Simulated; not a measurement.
# Sr2CaN2: what the settings do to the optical spectrum

Settings are changed, step by step, from a base run on Sr2CaN2.

Calculated with an electronic-structure code; DFT, PBE, plane-wave PAW, default files, scalar-relativistic, independent-particle optical response without local fields.

This is a report of a sequence of runs, with most program output left out.

### 1. The starting structure

The cell holds 5 atoms: 2 Sr, 1 Ca and 2 N. Its edges and angles: a = 3.802 Å, b = 6.586 Å, c = 34.565 Å, α = 90.0°, β = 90.0°, γ = 150.0°. It derives from Sr2CaN2. One layer cut from layered Sr2CaN2. Vacuum lies along c. The height across the vacuum is the one that the program set for its solve, not the one typed.

Structure file:

```
Sr Ca N
1.0
     3.80218    0.00000    0.00000
    -5.70327    3.29278    0.00000
     0.00000    0.00000   34.56452
Sr Ca N
2 1 2
Direct
  0.00000 0.00000 0.38717
  0.00000 0.33333 0.23145
  0.00000 0.66667 0.30931
  0.00000 0.00000 0.26446
  0.00000 0.33333 0.35416
```

### 2. Relaxation

The structure was built or cut out here, so it is relaxed before any spectrum is computed.

This step: DFT, PBE, plane-wave PAW, default files, scalar-relativistic, relaxation.

The input, input.yaml:

```yaml
crystal:
  lattice:
    - [3.80217927, 0.0, 0.0]
    - [-5.7032689, 3.29278384, 0.0]
    - [0.0, 0.0, 21.38226034]
  atoms:
    - { symbol: Sr, position: [0.0, 0.0, 0.62585808] }
    - { symbol: Sr, position: [0.0, 0.33333333, 0.37414192] }
    - { symbol: Ca, position: [0.0, 0.66666667, 0.5] }
    - { symbol: "N", position: [0.0, 0.0, 0.42750139] }
    - { symbol: "N", position: [0.0, 0.33333333, 0.57249861] }
  periodic: [true, true, false]
kpoints:
  mp_grid: { grid: [14, 14, 1] }
scf:
  occupations: { method: fermi_dirac, width: 0.05 }
hamiltonian:
  xc: pbe
  pseudopotentials: { kind: paw }
output:
  forces: true
  stress: true
relax:
  f_tol: 0.02
  max_steps: 50
  cell: {}
```

On the command line:

```bash
$ dft run input.yaml --threads 4 --pin off --max-ram 8192MiB --backend cpu --events-out ev --progress --plain --runs-dir out
```

It took 16 s on 4 threads of Intel Xeon Platinum 8488C (Sapphire Rapids), shared host; peak memory 0.97 GiB.

With the open boundary the program solves in a cell lengthened to 34.6 Å along the normal; volumes below are of that cell.

Step by step:

```tsv
step	energy less that of the first step (eV)	largest force component (eV/Å)	volume (Å³)
1	0.0000	0.1760	432.74
2	0.0178	0.3606	433.61
3	-0.0051	0.0020	432.30
4*	-0.0050	0.0020	432.30
```

Relaxation steps marked * repeat the geometry before them on a plane-wave basis chosen anew for their cell, so energy and pressure can jump there. Relaxation step 2 was tried and not accepted.

The run keeps the 12 symmetry operations that it works with, so distortions that break them were not tested.

```tsv
cell as run	before	after	change
a (Å)	3.802	3.800	-0.1 %
b (Å)	6.586	6.582	-0.1 %
```

The atoms that moved most (Å, along periodic axes as changes of fractional coordinates times the final cell, across vacuum about the mean position):

```tsv
atom	dx	dy	dz	length
Sr2	0.000	0.000	0.023	0.023
Sr1	0.000	0.000	-0.023	0.023
```

The relaxed structure:

```xyz
5
Lattice="3.8002 0.0000 0.0000 -5.7004 3.2911 0.0000 0.0000 0.0000 34.5645" Properties=species:S:1:pos:R:3
Sr    0.0000    0.0000   13.3594
Sr   -1.9001    1.0970    8.0228
Ca   -3.8002    2.1941   10.6911
N     0.0000    0.0000    9.1362
N    -1.9001    1.0970   12.2461
```

The relaxation ends with a largest force component of 0.0020 eV/Å.

### 3. Spectrum

With the density converged, the vertical transitions are summed over the zone.

This step: DFT, PBE, plane-wave PAW, default files, scalar-relativistic, independent-particle optical response without local fields.

The input, input.yaml:

```yaml
crystal:
  lattice:
    - [3.8002379937, -2.9e-09, 0.0]
    - [-5.7003569881, 3.2911026473, 0.0]
    - [0.0, 0.0, 20.34]
  atoms:
    - { symbol: Sr, position: [0.0, 0.0, 0.6311841816] }
    - { symbol: Sr, position: [0.0, 0.3333333333, 0.3688158184] }
    - { symbol: Ca, position: [0.0, 0.6666666667, 0.5] }
    - { symbol: "N", position: [0.0, 0.0, 0.4235535567] }
    - { symbol: "N", position: [0.0, 0.3333333333, 0.5764464433] }
kpoints:
  mp_grid: { grid: [18, 18, 1] }
scf:
  occupations: { method: fermi_dirac, width: 0.1 }
hamiltonian:
  xc: pbe
  pseudopotentials: { kind: paw }
output:
  optics:
    e_range: [0, 20]
    de: 0.05
    sigma: 0.1
    drude_damping: 0.05
    nscf_kmesh: { grid: [27, 27, 1] }
    bands: { spectra_wanted_up_to: 20 }
```

The job ended after 3.6 min (4 threads; peak memory 3.3 GiB).

This step gave:

- strongest absorbance peak: 7.230 eV
- peak absorbance: 14.38 %
- bands summed: 129
- spectra valid up to: 28.42 eV
- program's estimate of the k-sum error in Im epsilon: 0.06 %
- electrons in the f-sum: 31.65

The absorbance of the free sheet, E ∥ x or y has structure finer than the step of the table below, so its rows give means over 0.5 eV, whole bins alone (the curve runs from 0.3 to 20 eV). Peaks (eV: height): 3.00: 9.24, 3.65: 13.1, 6.35: 10.3, 7.25: 14.3, 8.65: 10.8, 13.85: 5.23, 19.15: 12.8.

Table of absorbance of the free sheet, E ∥ x or y by photon energy; means over each step:

```tsv
photon energy (eV)	absorbance of the free sheet, E ∥ x or y (%)
1.0	3.03
1.5	2.59
2.0	3.82
2.5	5.21
3.0	7.49
3.5	9.50
4.0	9.43
4.5	6.78
5.0	6.87
5.5	7.93
6.0	9.32
6.5	9.51
7.0	10.6
7.5	13.3
8.0	9.80
8.5	9.79
9.0	8.83
9.5	5.19
10.0	4.91
10.5	4.07
11.0	4.06
11.5	4.34
12.0	3.49
12.5	3.52
13.0	3.58
13.5	4.70
14.0	4.79
14.5	4.30
15.0	4.49
15.5	4.05
16.0	3.69
16.5	3.48
17.0	2.96
17.5	3.25
18.0	4.63
18.5	6.49
19.0	9.69
19.5	10.2
```

### 4. Sum at the mesh points, 25×25×1

How good is the plain sum over mesh points?

input.yaml, as its differences from that of step 3:

```diff
@@ -24,3 +24,4 @@
     drude_damping: 0.05
-    nscf_kmesh: { grid: [27, 27, 1] }
+    nscf_kmesh: { grid: [25, 25, 1] }
+    kdotp_interpolation: "off"
     bands: { spectra_wanted_up_to: 20 }
```

It took 36 s on 4 threads; peak memory 1.8 GiB; 2.3 min of CPU time.

### 5. Spin-orbit coupling

Spin-orbit coupling splits p, d and f bands, most on heavy atoms, and doubles the states to solve for.

This step: DFT, PBE, plane-wave PAW, default files, with spin-orbit coupling, independent-particle optical response without local fields.

input.yaml, as its differences from that of step 4:

```diff
@@ -17,3 +17,6 @@
   xc: pbe
-  pseudopotentials: { kind: paw }
+  pseudopotentials: { kind: paw_fr }
+magnetization:
+  noncollinear: true
+  spin_orbit: true
 output:
@@ -24,4 +27,3 @@
     drude_damping: 0.05
-    nscf_kmesh: { grid: [25, 25, 1] }
-    kdotp_interpolation: "off"
+    nscf_kmesh: { grid: [27, 27, 1] }
     bands: { spectra_wanted_up_to: 20 }
```

It took 25 min on 4 threads; peak memory 5.8 GiB.

The run was cut off at the time limit after its SCF cycle had converged; no result of it is taken.

### 6. One more variant

In this try the input is made faulty on purpose, to show what that does.

This step: DFT, PBE, plane-wave PAW, default files, scalar-relativistic, independent-particle optical response without local fields.

input.yaml, the sections that differ from step 5:

```yaml
scf:
  occupations: { method: fermi_dirac, width: 0.1 }
  max_iter: 60
hamiltonian:
  xc: pbe
  pseudopotentials: { kind: paw }
output:
  optics:
    e_range: [0, 20]
    de: 0.05
    sigma: 0.03
    drude_damping: 0.05
    nscf_kmesh: { grid: [9, 9, 1] }
    bands: { spectra_wanted_up_to: 20 }
    kdotp_interpolation: "off"
# crystal, kpoints: as in step 5
# magnetization: removed
```

It took 13 s on 4 threads; peak memory 0.86 GiB; 47 s of CPU time.

The run finished. A setting was moved off its sound value on purpose, so it serves as a test and not as the result.

The fault put into the input: a coarse mesh summed at its points with narrow lines (output.optics.kdotp_interpolation = "off", output.optics.nscf_kmesh.grid = [9, 9, 1] and output.optics.sigma = 0.03).

The base run's input doesn't have this fault.

### 7. Open boundary along the normal

A sheet's results per area should not hang on the cell's height; this step tests that.

input.yaml, as its differences from that of step 6:

```diff
@@ -11,2 +11,3 @@
     - { symbol: "N", position: [0.0, 0.3333333333, 0.5764464433] }
+  periodic: [true, true, false]
 kpoints:
@@ -15,3 +16,2 @@
   occupations: { method: fermi_dirac, width: 0.1 }
-  max_iter: 60
 hamiltonian:
@@ -23,6 +23,5 @@
     de: 0.05
-    sigma: 0.03
+    sigma: 0.1
     drude_damping: 0.05
-    nscf_kmesh: { grid: [9, 9, 1] }
+    nscf_kmesh: { grid: [27, 27, 1] }
     bands: { spectra_wanted_up_to: 20 }
-    kdotp_interpolation: "off"
```

Run time: 3.9 min. Hardware: 4 threads; peak memory 3.8 GiB.

This step gave:

- strongest absorbance peak: 7.195 eV
- peak absorbance: 14.48 %
- bands summed: 180
- spectra valid up to: 29.04 eV
- program's estimate of the k-sum error in Im epsilon: 0.07 %
- electrons in the f-sum: 31.75

The absorbance of the free sheet has structure finer than the step of the table below, so its rows give means over 0.5 eV, whole bins alone (the curve runs from 0.3 to 20 eV). Peaks (eV: height): base run 3.00: 9.24, 3.65: 13.1, 6.35: 10.3, 7.25: 14.3, 8.65: 10.8, 13.85: 5.23, 19.15: 12.8; open boundary along the normal 3.00: 9.40, 3.65: 12.9, 6.35: 10.6, 7.20: 14.5, 8.60: 11.4, 13.85: 5.40, 19.15: 12.8.

The runs together. Table of absorbance of the free sheet by photon energy; means over each step:

```tsv
photon energy (eV)	base run (%)	open boundary along the normal (%)
1.0	3.03	3.03
1.5	2.59	2.59
2.0	3.82	3.78
2.5	5.21	5.26
3.0	7.49	7.50
3.5	9.50	9.37
4.0	9.43	9.61
4.5	6.78	6.81
5.0	6.87	6.55
5.5	7.93	8.28
6.0	9.32	9.16
6.5	9.51	9.36
7.0	10.6	10.9
7.5	13.3	13.2
8.0	9.80	9.61
8.5	9.79	9.91
9.0	8.83	8.72
9.5	5.19	5.33
10.0	4.91	4.86
10.5	4.07	3.99
11.0	4.06	4.03
11.5	4.34	4.46
12.0	3.49	3.49
12.5	3.52	3.37
13.0	3.58	3.72
13.5	4.70	4.56
14.0	4.79	4.85
14.5	4.30	4.56
15.0	4.49	4.07
15.5	4.05	4.21
16.0	3.69	3.83
16.5	3.48	3.37
17.0	2.96	2.92
17.5	3.25	3.33
18.0	4.63	4.62
18.5	6.49	6.40
19.0	9.69	9.84
19.5	10.2	9.89
```

The strongest peak goes from 7.23 to 7.20 eV, at about the same cost.

### 8. Line width, 0.2 eV

Only the lines' width or shape changes, not the transitions.

input.yaml, as its differences from that of step 7:

```diff
@@ -11,3 +11,2 @@
     - { symbol: "N", position: [0.0, 0.3333333333, 0.5764464433] }
-  periodic: [true, true, false]
 kpoints:
@@ -23,3 +22,3 @@
     de: 0.05
-    sigma: 0.1
+    sigma: 0.2
     drude_damping: 0.05
```

The job ended after 4.5 min (4 threads; peak memory 3.3 GiB).

Numbers from this step:

| Property | Result |
| --- | --- |
| strongest absorbance peak | 7.365 eV |
| peak absorbance | 13.66 % |
| bands summed | 131 |
| spectra valid up to | 28.79 eV |
| program's estimate of the k-sum error in Im epsilon | 0.03 % |
| electrons in the f-sum | 31.70 |

The absorbance of the free sheet has structure finer than the step of the table below, so its rows give means over 0.5 eV, whole bins alone (the curve runs from 0.3 to 20 eV). Peaks (eV: height): base run 3.00: 9.24, 3.65: 13.1, 6.35: 10.3, 7.25: 14.3, 8.65: 10.8, 13.85: 5.23, 19.15: 12.8; line width, 0.2 eV 3.70: 11.4, 7.35: 13.7, 8.70: 10.3, 13.85: 4.96, 19.20: 11.2.

The runs together. The absorbance of the free sheet by photon energy; means over each step:

```tsv
photon energy (eV)	base run (%)	line width, 0.2 eV (%)
1.0	3.03	2.95
1.5	2.59	2.67
2.0	3.82	3.78
2.5	5.21	5.31
3.0	7.49	7.44
3.5	9.50	9.29
4.0	9.43	9.54
4.5	6.78	6.93
5.0	6.87	6.89
5.5	7.93	7.92
6.0	9.32	9.34
6.5	9.51	9.44
7.0	10.6	10.7
7.5	13.3	13.2
8.0	9.80	10.0
8.5	9.79	9.68
9.0	8.83	8.75
9.5	5.19	5.37
10.0	4.91	4.90
10.5	4.07	4.06
11.0	4.06	4.04
11.5	4.34	4.32
12.0	3.49	3.53
12.5	3.52	3.50
13.0	3.58	3.67
13.5	4.70	4.66
14.0	4.79	4.73
14.5	4.30	4.34
15.0	4.49	4.46
15.5	4.05	4.06
16.0	3.69	3.70
16.5	3.48	3.45
17.0	2.96	3.00
17.5	3.25	3.28
18.0	4.63	4.60
18.5	6.49	6.49
19.0	9.69	9.55
19.5	10.2	10.2
```

The strongest peak goes from 7.23 to 7.37 eV, at about the same cost.

### 9. Runs side by side

Missteps, static runs and runs along another axis are left out of this table.

Times are for 4 threads of Intel Xeon Platinum 8488C (Sapphire Rapids), shared host. The series side by side:

```tsv
no.	run	strongest absorbance peak (eV)	time	memory (GiB)
1	spectrum	7.230	3.6 min	3.3
2	open boundary along the normal	7.195	3.9 min	3.8
3	line width, 0.2 eV	7.365	4.5 min	3.3
```

### 10. Summary of results

* strongest absorbance peak: 7.23 eV
* peak absorbance: 14.4 %

In words: In the base run the highest peak of the absorbance, the carriers’ rise at the lowest energies apart, is 14.4 % of normally incident light, at 7.23 eV (E ∥ x, up to 20 eV). In the base run ε includes the program's bounded estimate of what the bands above those summed add. The carriers' damping of 0.05 eV is typed, not computed; it shapes the response at the lowest energies. In the base run the cell is 20.3 Å high, and the in-plane polarisability is (ε − 1) times that height over 4π; a run in another cell uses its own height. Bands touch or overlap by little at this level, so the carriers are few and their weight hangs on smearing, mesh and functional. The Fermi-Dirac width of 0.1 eV acts as an electron temperature of 1200 K in the carriers' term. Besides steps told in other documents, this task had 1 step that ran out of time; those not told in a step above aren't shown.

[Logs are printed without paths, hosts, clocks, repeated set-up lines and the standing remarks that a program may print on its own settings, such as how far it seeks lower states.]

[Hosts, paths, dates, database ids (printed as entryN), source tags and the programs' standing remarks are cut or masked in the printed files.]
